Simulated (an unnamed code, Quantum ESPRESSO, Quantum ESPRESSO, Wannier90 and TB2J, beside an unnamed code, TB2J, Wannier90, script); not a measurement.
## TB2J couplings of MnPd against the force theorem without a model

Aim: the exchange couplings of MnPd from a Wannier model by TB2J, checked against a sum over the plane-wave states themselves.

Calculated with Quantum ESPRESSO, Wannier90 and TB2J, beside the unnamed code; PBE, plane waves, collinear spins.

This account leaves out most program logs.

In doubt: a PseudoDojo file used here is known to give poor structures and forces (steps 2, 3, 4, 5, 6, 7), which bears on pressures, cells, forces and phonons.

### 1. The structure

The structure is cubic, space group Pm-3m (No. 221). The conventional cell has a = 3.110 Å, b = 3.110 Å, c = 3.110 Å, α = 90.00°, β = 90.00°, γ = 90.00°. Nearest to Mn lie 8 Pd at 2.69 Å. Nearest to Pd lie 8 Mn at 2.69 Å. Farther neighbours are not listed.

The cell is taken from the Materials Project. The cell comes from a database of computed structures and need not be a phase that has been made.

### 2. Self-consistent run

Isotropic couplings come from the two spin channels of a collinear state, so this run has no spin–orbit coupling. It also sets the energy scale for the windows.

Starting order: signs +− on the magnetic atoms.

Input file scf.in:

```
&control
  calculation = 'scf', prefix = 'w', outdir = './tmp', pseudo_dir = './pseudo'
/
&system
  ibrav = 0, nat = 4, ntyp = 3
  ecutwfc = 72
  occupations = 'smearing', smearing = 'fd', degauss = 0.003675
  nbnd = 55
  nspin = 2
  starting_magnetization(1) = 0.350
  starting_magnetization(2) = -0.350
/
&electrons
  conv_thr = 1e-09, mixing_beta = 0.4, mixing_mode = 'plain', electron_maxstep = 100
/
CELL_PARAMETERS angstrom
 3.11012508 0.00000000 0.00000000
 0.00000000 3.11012508 0.00000000
 0.00000000 0.00000000 6.22025016
ATOMIC_SPECIES
 Mn1 1.0 Mn.upf
 Mn2 1.0 Mn.upf
 Pd 1.0 Pd.upf
ATOMIC_POSITIONS crystal
 Mn1 0.00000000 0.00000000 0.00000000
 Mn2 0.00000000 0.00000000 0.50000000
 Pd 0.50000000 0.50000000 0.25000000
 Pd 0.50000000 0.50000000 0.75000000
K_POINTS automatic
 6 6 3 0 0 0
```

Run with:

```sh
> OMP_NUM_THREADS=1 mpirun -n 4 pw.x -nk 4 -in scf.in > scf.out
```

This step gave:

```yaml
fermi_energy: 17.16 eV
magnetization: 0 μB
absolute_magnetization: 8.49 μB
```

Spin moment in the sphere by atom:

```csv
atom,spin moment in the sphere (μB)
Mn1,3.95
Mn2,-3.95
Pd3,0.00
Pd4,0.00
```

The run ends antiferromagnetic, in the typed pattern.

### 3. Non-self-consistent run

This interface needs every point of a uniform mesh, without symmetry, and many empty states for the outer window.

Input file nscf.in:

```
&control
  calculation = 'nscf', prefix = 'w', outdir = './tmp', pseudo_dir = './pseudo', verbosity = 'low'
/
&system
  ibrav = 0, nat = 4, ntyp = 3
  ecutwfc = 72
  occupations = 'smearing', smearing = 'fd', degauss = 0.003675
  nbnd = 90
  nspin = 2
  starting_magnetization(1) = 0.350
  starting_magnetization(2) = -0.350
  nosym = .true., noinv = .true.
/
&electrons
  conv_thr = 1e-09, mixing_beta = 0.4, mixing_mode = 'plain', electron_maxstep = 100, diago_full_acc = .true.
/
CELL_PARAMETERS angstrom
 3.11012508 0.00000000 0.00000000
 0.00000000 3.11012508 0.00000000
 0.00000000 0.00000000 6.22025016
ATOMIC_SPECIES
 Mn1 1.0 Mn.upf
 Mn2 1.0 Mn.upf
 Pd 1.0 Pd.upf
ATOMIC_POSITIONS crystal
 Mn1 0.00000000 0.00000000 0.00000000
 Mn2 0.00000000 0.00000000 0.50000000
 Pd 0.50000000 0.50000000 0.25000000
 Pd 0.50000000 0.50000000 0.75000000
K_POINTS crystal
48
 0.0000000000 0.0000000000 0.0000000000 0.02083333
 0.0000000000 0.0000000000 0.3333333333 0.02083333
 0.0000000000 0.0000000000 0.6666666667 0.02083333
 ... (the rest of the uniform mesh)
```

Run with:

```sh
> OMP_NUM_THREADS=1 mpirun -n 4 pw.x -nk 4 -in nscf.in > nscf.out
```

### 4. The interface to Wannier90, spin up

Overlaps and projections are written for Wannier90; the same call with spin_component = 'down' serves the other channel.

Input file pw2wan.in:

```
&inputpp
  outdir = './tmp', prefix = 'w', seedname = 'w_up'
  write_mmn = .true., write_amn = .true., spin_component = 'up'
/
```

Run with:

```sh
> OMP_NUM_THREADS=1 mpirun -n 4 pw2wannier90.x -in pw2wan.in > pw2wannier90_up.out
```

### 5. Wannier90, spin up

The subspace is chosen for smoothness across the zone with the frozen states kept; with no localisation steps the functions are the projections of the trial orbitals on that subspace.

Input file w_up.win:

```
num_wann = 36
num_bands = 74
exclude_bands = 1-16
dis_win_max = 60.37
dis_froz_max = 19.16
dis_num_iter = 100
dis_conv_tol = 1e-7
dis_mix_ratio = 0.8
num_iter = 0
conv_tol = 1e-6
conv_window = 4
num_print_cycles = 50
guiding_centres = true
write_hr = true
write_xyz = true
begin projections
f=0.000000,0.000000,0.000000:s;p;d
f=0.000000,0.000000,0.500000:s;p;d
f=0.500000,0.500000,0.250000:s;p;d
f=0.500000,0.500000,0.750000:s;p;d
end projections
begin unit_cell_cart
ang
 3.11012508 0.00000000 0.00000000
 0.00000000 3.11012508 0.00000000
 0.00000000 0.00000000 6.22025016
end unit_cell_cart
begin atoms_frac
Mn 0.00000000 0.00000000 0.00000000
Mn 0.00000000 0.00000000 0.50000000
Pd 0.50000000 0.50000000 0.25000000
Pd 0.50000000 0.50000000 0.75000000
end atoms_frac
mp_grid = 4 4 3
begin kpoints
 0.0000000000 0.0000000000 0.0000000000
 0.0000000000 0.0000000000 0.3333333333
 0.0000000000 0.0000000000 0.6666666667
 ... (the rest of the uniform mesh)
end kpoints
```

Run with:

```sh
> OMP_NUM_THREADS=1 mpirun -n 4 wannier90.x w_up > wannier90_up.out
```

Read from the output:

* gauge-invariant spread: 23.88 Å²
* diagonal spread: 1.21e-4 Å²
* off-diagonal spread: 18.18 Å²
* total spread: 42.06 Å²

Interpolated by postw90 (geninterp) along a path through the zone, the model misses the run's bands near the Fermi energy by 16 meV r.m.s. (149 meV at most).

### 6. Wannier90, spin down

w_dn.win is the same file as w_up.win; the overlaps are those of the other spin channel.

Run with:

```sh
> OMP_NUM_THREADS=1 mpirun -n 4 wannier90.x w_dn > wannier90_dn.out
```

This step gave:

* gauge-invariant spread: 23.88 Å²
* diagonal spread: 1.21e-4 Å²
* off-diagonal spread: 18.18 Å²
* total spread: 42.06 Å²

Interpolated by postw90 (geninterp) along a path through the zone, the model misses the run's bands near the Fermi energy by 16 meV r.m.s. (149 meV at most).

### 7. Couplings by TB2J, mesh 7×7×5

TB2J builds Green's functions from the two spin models and rotates the on-site exchange splitting of each magnetic atom.

Run with:

```sh
> OMP_NUM_THREADS=1 wann2J.py --posfile POSCAR --efermi 17.1552 --kmesh 7 7 5 --elements Mn --prefix_up w_up --prefix_down w_dn --emin -8.9 --nz 60 --rcut 8 --np 1 --output_path TB2J_results > tb2j.out
```

exchange.out, its first lines:

```text
==========================================================================================
Information:
Exchange parameters generated by TB2J 0.9.22
 Input from collinear Wannier90 data.
 Tight binding data from ./.
 Prefix of wannier function files:w_up and w_dn.
Warning: Please check if the noise level of Wannier function Hamiltonian to make sure it is much smaller than the exchange values.

Wannier90 WS interpolation: global ndegen Wigner-Seitz weights (scheme 1).

==========================================================================================
Cell (Angstrom):
3.11012508  0.00000000  0.00000000
0.00000000  3.11012508  0.00000000
0.00000000  0.00000000  6.22025016

==========================================================================================
Atoms:
(Note: charge and magmoms only count the wannier functions.)
Atom number        x             y             z       w_charge  w_magmom
Mn1             0.00000000    0.00000000    0.00000000    6.6529    4.2135
Mn2             0.00000000    0.00000000    3.11012508    6.6533   -4.2124
Pd1             1.55506254    1.55506254    1.55506254   10.2267    0.0002
Pd2             1.55506254    1.55506254    4.66518762   10.2265   -0.0000
Total                                                    33.7595    0.0012

==========================================================================================
Orbitals used in decomposition:
The name of the orbitals for the decomposition:
Mn1 : ['orb_1', 'orb_2', 'orb_3', 'orb_4', 'orb_5', 'orb_6', 'orb_7', 'orb_8', 'orb_9']
Mn2 : ['orb_1', 'orb_2', 'orb_3', 'orb_4', 'orb_5', 'orb_6', 'orb_7', 'orb_8', 'orb_9']

==========================================================================================
Exchange:
    i      j          R        J_iso(meV)          vector          distance(A)
----------------------------------------------------------------------------------------
   Mn1   Mn1   ( -1,   0,   0) -10.2414   (-3.110,  0.000,  0.000)  3.110
J_iso: -10.2414
Combined J tensor (meV) [J = Jiso*I + DMI_antisymmetric + Jani_symmetric]:
[[-10.241   0.      0.   ]
 [  0.    -10.241   0.   ]
 [  0.      0.    -10.241]]
----------------------------------------------------------------------------------------
   Mn2   Mn2   ( -1,   0,   0) -10.1517   (-3.110,  0.000,  0.000)  3.110
J_iso: -10.1517
Combined J tensor (meV) [J = Jiso*I + DMI_antisymmetric + Jani_symmetric]:
[[-10.152   0.      0.   ]
 [  0.    -10.152   0.   ]
 [  0.      0.    -10.152]]
----------------------------------------------------------------------------------------
   Mn1   Mn1   (  0,  -1,   0) -10.2414   ( 0.000, -3.110,  0.000)  3.110
J_iso: -10.2414
Combined J tensor (meV) [J = Jiso*I + DMI_antisymmetric + Jani_symmetric]:
[[-10.241   0.      0.   ]
 [  0.    -10.241   0.   ]
 [  0.      0.    -10.241]]
----------------------------------------------------------------------------------------
   Mn2   Mn2   (  0,  -1,   0) -10.1517   ( 0.000, -3.110,  0.000)  3.110
J_iso: -10.1517
Combined J tensor (meV) [J = Jiso*I + DMI_antisymmetric + Jani_symmetric]:
```

### 8. The force theorem without a model

The same theorem can be summed over the plane-wave states with the whole exchange field, which needs no model and serves as the reference.

Input file input.yaml:

```yaml
crystal:
  lattice:
    - [3.11012508, 0.0, 0.0]
    - [0.0, 3.11012508, 0.0]
    - [0.0, 0.0, 6.22025016]
  atoms:
    - { symbol: Mn, position: [0.0, 0.0, 0.0], spin: 3.5 }
    - { symbol: Mn, position: [0.0, 0.0, 0.5], spin: -3.5 }
    - { symbol: Pd, position: [0.5, 0.5, 0.25] }
    - { symbol: Pd, position: [0.5, 0.5, 0.75] }
magnetization:
  spin_polarized: true
kpoints:
  mp_grid: { grid: [6, 6, 3] }
scf:
  occupations: { method: fermi_dirac, width: 0.1 }
  max_iter: 120
hamiltonian:
  xc: pbe
output:
  eigenstates:
    nscf_kmesh: { grid: [8, 8, 4] }
    top_band: c99
    exchange_couplings: { magnetic: [{ species: Mn }], moments: rigid }
```

Run with:

```sh
> dft run input.yaml --threads 4 --pin off --max-ram 8192MiB --backend cpu --events-out ev --progress --plain --runs-dir out
```

Elapsed: 9.9 s, on 4 threads; peak memory 0.79 GiB.

Both sets by shell (meV; means, or a range where the pairs of a shell differ clearly):

```csv
pair,distance (Å),pairs,TB2J,without a model
Mn-Mn,3.110,8,-10.2,-4.00
Mn-Mn opposed,3.110,4,-5.63,-6.48
Mn-Mn,4.398,8,0.393,1.72
Mn-Mn opposed,4.398,16,-1.14,0.105
Mn-Mn opposed,5.387,16,0.276 to 0.319,0.605
Mn-Mn,6.220,12,-0.456 to -0.302,-0.780 to -0.103
Mn-Mn,6.954,32,-0.340 to -0.0583,-0.162
Mn-Mn opposed,6.954,16,-0.250,-0.262
```

### 9. Results

```json
{"J of Mn-Mn opposed at 3.110 Å, TB2J (E = −Σ J e·e, ordered pairs)": "-5.63 meV", "J of Mn-Mn opposed at 3.110 Å, without a model": "-6.48 meV", "r.m.s. difference over the listed pairs": "103 % of the reference"}
```

In words: For the strongest shell of the reference, Mn-Mn opposed at 3.110 Å, TB2J gives -5.63 meV and the sum without a model -6.48 meV; over all listed pairs the two differ by 103 % of the reference (r.m.s.). The TB2J set is so far off that it can't be used. TB2J takes the on-site part of the exchange splitting and leaves out spin-dependent hoppings, so its couplings hang on the Wannier functions; known faults of TB2J with misplaced Wannier centres can add to a miss. The reference is free of that choice, but its convergence in the mesh wasn't tested. Potentials (norm-conserving and PAW), meshes and smearings (0.05 and 0.1 eV) differ too, and the largest site moments are 3.95 and 3.89 μB. Both rotate rigid moments at a frozen potential, which can miss size and sign. The typed state was kept; it was not shown to be the lowest, and a real sample may order otherwise.

[Logs and program files are shortened in this print: banners, set-up blocks, solver, clock and traceback lines can be left out without a mark of their own.]

[Logs are printed without paths, hosts, clocks, repeated set-up lines and the standing remarks that a program may print on its own settings, such as how far it seeks lower states.]

[Hosts, paths, dates, database ids (printed as entryN), source tags and the programs' standing remarks are cut or masked in the printed files.]

[Where a cell is said to come from a database of computed structures, the database is the Materials Project.]

[Lattice constants of own cells that a recipe calls measured were typed without a cited source.]

[This study's Quantum ESPRESSO runs used version 7.5.]
